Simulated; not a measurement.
# LuCr2Si2: parallel and opposed starts, part 2 of 2

A self-consistent run ends on one state, which hangs on the start. Several orders of LuCr2Si2 are therefore started and their energies compared.

Plane-wave spin-polarised DFT; first run at PBEsol; each input names its own settings.

So far, largest site moment (μB): step 2 (order 1, typed as ferro ++) 0.532; step 3 (run 2 (antiferro +−)) 1.55; step 4 (start 3: antiferro q=(0,1/2,0) +−+−) 0.510.

In doubt: couplings from runs with rigid moments are approximate, which bears on exchange couplings and what follows from them.

## (5) Start 4: antiferro q=(0,0,1/2) +−−+

Level of this step: PBEsol; plane-wave spin-polarised DFT, collinear, PAW, self-consistent single point; PAW set soft_1.

The density is converged from the given moments; the state reached depends on that start.

The cell is doubled to 10 atoms to hold this order.

This run holds the same structure in another cell (b 11.899 → 5.950 Å, c 5.950 → 11.899 Å).

input.yaml reads:

```yaml
crystal:
  lattice:
    - [-1.90475, 1.90475, 5.304773]
    - [1.90475, -1.90475, 5.304773]
    - [3.8095, 3.8095, -10.609546]
  atoms:
    - { symbol: Lu, position: [0.0, 0.0, 0.0] }
    - { symbol: Lu, position: [0.0, 0.0, 0.5] }
    - { symbol: Cr, position: [0.75, 0.25, 0.25], spin: 2.5 }
    - { symbol: Cr, position: [0.75, 0.25, 0.75], spin: -2.5 }
    - { symbol: Cr, position: [0.25, 0.75, 0.25], spin: -2.5 }
    - { symbol: Cr, position: [0.25, 0.75, 0.75], spin: 2.5 }
    - { symbol: Si, position: [0.613472, 0.613472, 0.0] }
    - { symbol: Si, position: [0.613472, 0.613472, 0.5] }
    - { symbol: Si, position: [0.386528, 0.386528, 0.0] }
    - { symbol: Si, position: [0.386528, 0.386528, 0.5] }
magnetization:
  spin_polarized: true
kpoints:
  mp_grid: { grid: [14, 14, 7] }
hamiltonian:
  xc: pbesol
  pseudopotentials: { kind: paw, paw: { folder: soft_1 }, xc_functional: pbe }
scf:
  occupations: { method: fermi_dirac, width: 0.1 }
  lower_state_search: "off"
checkpoint:
  write: ground.run
  compress: false
  write_wavefunctions: false
  write_every: 100000
```

Started as:

```console
$ dft run input.yaml --threads 4 --pin off --max-ram 8192MiB --backend cpu --events-out ev --progress --plain --runs-dir out
```

Numbers of over 12 decimals in the logs are rounded to 6 here.

Output:

```text
[...]
Crystal: 10 atoms, lattice volume = 153.969 Å³
Basis set: ecut = 420 eV, 2987 PW (Γ), FFT grids on a1+a2+a3, a2, −a1+a2
Bands: 80, of which v1, the nominal top of the filled ones, is band 61 counted from 1 (60 counted from 0)
Symmetry: 8 space group operations
[...]
k-points: 228 of 1372
[...]
Starting moments: Σ|m| = 10 μB on 4 of 10 sites
[...]
Free energy (F): -45111.449702 eV
[...]
Internal energy: -45111.079672 eV  (E = F + TS)
E sigma→0 (E₀):  -45111.264687 eV
Entropy (-TS):   -0.370030 eV (-37.003 meV/atom)
Fermi energy:    14.581497 eV
[...]
[key lines of the parts left out:]
SCF converged after 22 iterations
Magnetization: 0.0000 μB (61.0000 up, 61.0000 down)
```

It took 2 min on 4 threads of Arm Neoverse V2, shared host; peak memory 2.9 GiB; 7.9 min of CPU time.

The run ends non-magnetic by the rule used here (no moment over 0.15 μB; the largest is 0.000), 4.90 meV an atom above the first run in free energy.

## (6) Run 5 (antiferro q=(0,0,1/2) +−+−)

The cell is doubled to 10 atoms to hold this order.

Edit input.yaml of step 5 so:

```diff
@@ -10,4 +10,4 @@
     - { symbol: Cr, position: [0.75, 0.25, 0.75], spin: -2.5 }
-    - { symbol: Cr, position: [0.25, 0.75, 0.25], spin: -2.5 }
-    - { symbol: Cr, position: [0.25, 0.75, 0.75], spin: 2.5 }
+    - { symbol: Cr, position: [0.25, 0.75, 0.25], spin: 2.5 }
+    - { symbol: Cr, position: [0.25, 0.75, 0.75], spin: -2.5 }
     - { symbol: Si, position: [0.613472, 0.613472, 0.0] }
```

Output:

```text
[...]
Crystal: 10 atoms, lattice volume = 153.969 Å³
Basis set: ecut = 420 eV, 2987 PW (Γ), FFT grids on a1+a2+a3, a2, −a1+a2
Bands: 80, of which v1, the nominal top of the filled ones, is band 61 counted from 1 (60 counted from 0)
Symmetry: 8 space group operations
[...]
k-points: 228 of 1372
[...]
Starting moments: Σ|m| = 10 μB on 4 of 10 sites
[...]
Free energy (F): -45111.449702 eV
[...]
Internal energy: -45111.079671 eV  (E = F + TS)
E sigma→0 (E₀):  -45111.264687 eV
Entropy (-TS):   -0.370031 eV (-37.003 meV/atom)
Fermi energy:    14.581482 eV
[...]
[key lines of the parts left out:]
SCF converged after 25 iterations
Magnetization: 0.0000 μB (61.0000 up, 61.0000 down)
```

It took 2.3 min on 4 threads; peak memory 2.9 GiB.

The run ends non-magnetic by the rule used here (no moment over 0.15 μB; the largest is 0.000), 4.90 meV an atom above the first run in free energy.

## (7) Energies of the orders

Lowest of the starts tried; no proof of the ground state; «order kept» is no where a typed moment turned over or fell under 0.15 μB. Ranking, by row:

```csv
typed order,final state,order kept,energy over the lowest (meV an atom),energy (meV a magnetic atom),largest moment (μB),net moment (μB a cell),atoms
antiferro +-,antiferromagnetic,yes,0,0,1.547,0,5
ferro ++,ferromagnetic,yes,31.58,78.96,0.532,1.122,5
"antiferro q=(0,1/2,0) +-+-",antiferromagnetic,yes,34.54,86.36,0.51,0,10
"antiferro q=(0,0,1/2) +-+-",non-magnetic,no,36.48,91.2,0,0,10
"antiferro q=(0,0,1/2) +--+",non-magnetic,no,36.48,91.2,0,0,10
```

## (8) Do the couplings give these energies?

Couplings from a run on the lowest state (rigid moments), the nearest shells, then any above a tenth of the largest J:

```csv
pair,distance (Å),mean J (meV),range within the shell (meV)
Cr–Cr,2.69,-17.9,0
Cr–Cr,3.81,5.16,0
Cr–Cr,5.30,-0.111,0
Cr–Cr,5.39,0.556,0
Cr–Cr,5.95,1.28,0
Cr–Cr,6.02,0.206,0
Cr–Cr,6.53,-2.28,1.7
Cr–Cr,7.56,-0.104,0
```

With E = −Σ J e·e over ordered pairs, summed pair by pair out to 11.43 Å, the orders cost (meV a magnetic atom):

```csv
typed order,self-consistent,from the couplings
antiferro +-,0.0,0.0
ferro ++,79.0,177.4
"antiferro q=(0,1/2,0) +-+-",86.4,132.7
```

## (9) Summary of results

```json
{
  "lowest state found": "antiferromagnetic (typed antiferro +−)",
  "largest site moment in that state": "1.55 μB",
  "net moment a cell in that state": "0 μB",
  "next state": "ferromagnetic, 79.0 meV a magnetic atom higher"
}
```

What this shows: Of the runs that finished, the antiferromagnetic state from the start «antiferro +−» lies lowest, with moments up to 1.55 μB, 79 meV a magnetic atom below the next, a ferromagnetic state. 2 of 5 starts lost or turned typed moments, so their energies belong to the state reached, not the one typed. The couplings rank the orders otherwise than the self-consistent runs; why was not tested. These are free energies at a smearing of 0.1 eV; extrapolated to zero width the step to the next state is 96.4 meV a magnetic atom.

**Limits.** Only free energies at a smearing of 0.1 eV are compared; with states at the Fermi level the differences shift at zero width. Only 4 distinct end states were reached, which is no proof of the ground state: further patterns and wavevectors are not in the ranking. The cell is a computed entry of a database, at its computed volume; whether it is the phase that this substance takes at low temperature was not checked, so the results belong to this structure alone. The program's own search for lower states was off in the run that this rests on.

[Logs and program files are shortened in this print: banners, set-up blocks, solver, clock and traceback lines can be left out without a mark of their own.]

[Logs are printed without paths, hosts, clocks, repeated set-up lines and the standing remarks that a program may print on its own settings, such as how far it seeks lower states.]

[Hosts, paths, dates, database ids (printed as entryN), source tags and the programs' standing remarks are cut or masked in the printed files.]

[Where a cell is said to come from a database of computed structures, the database is the Materials Project.]
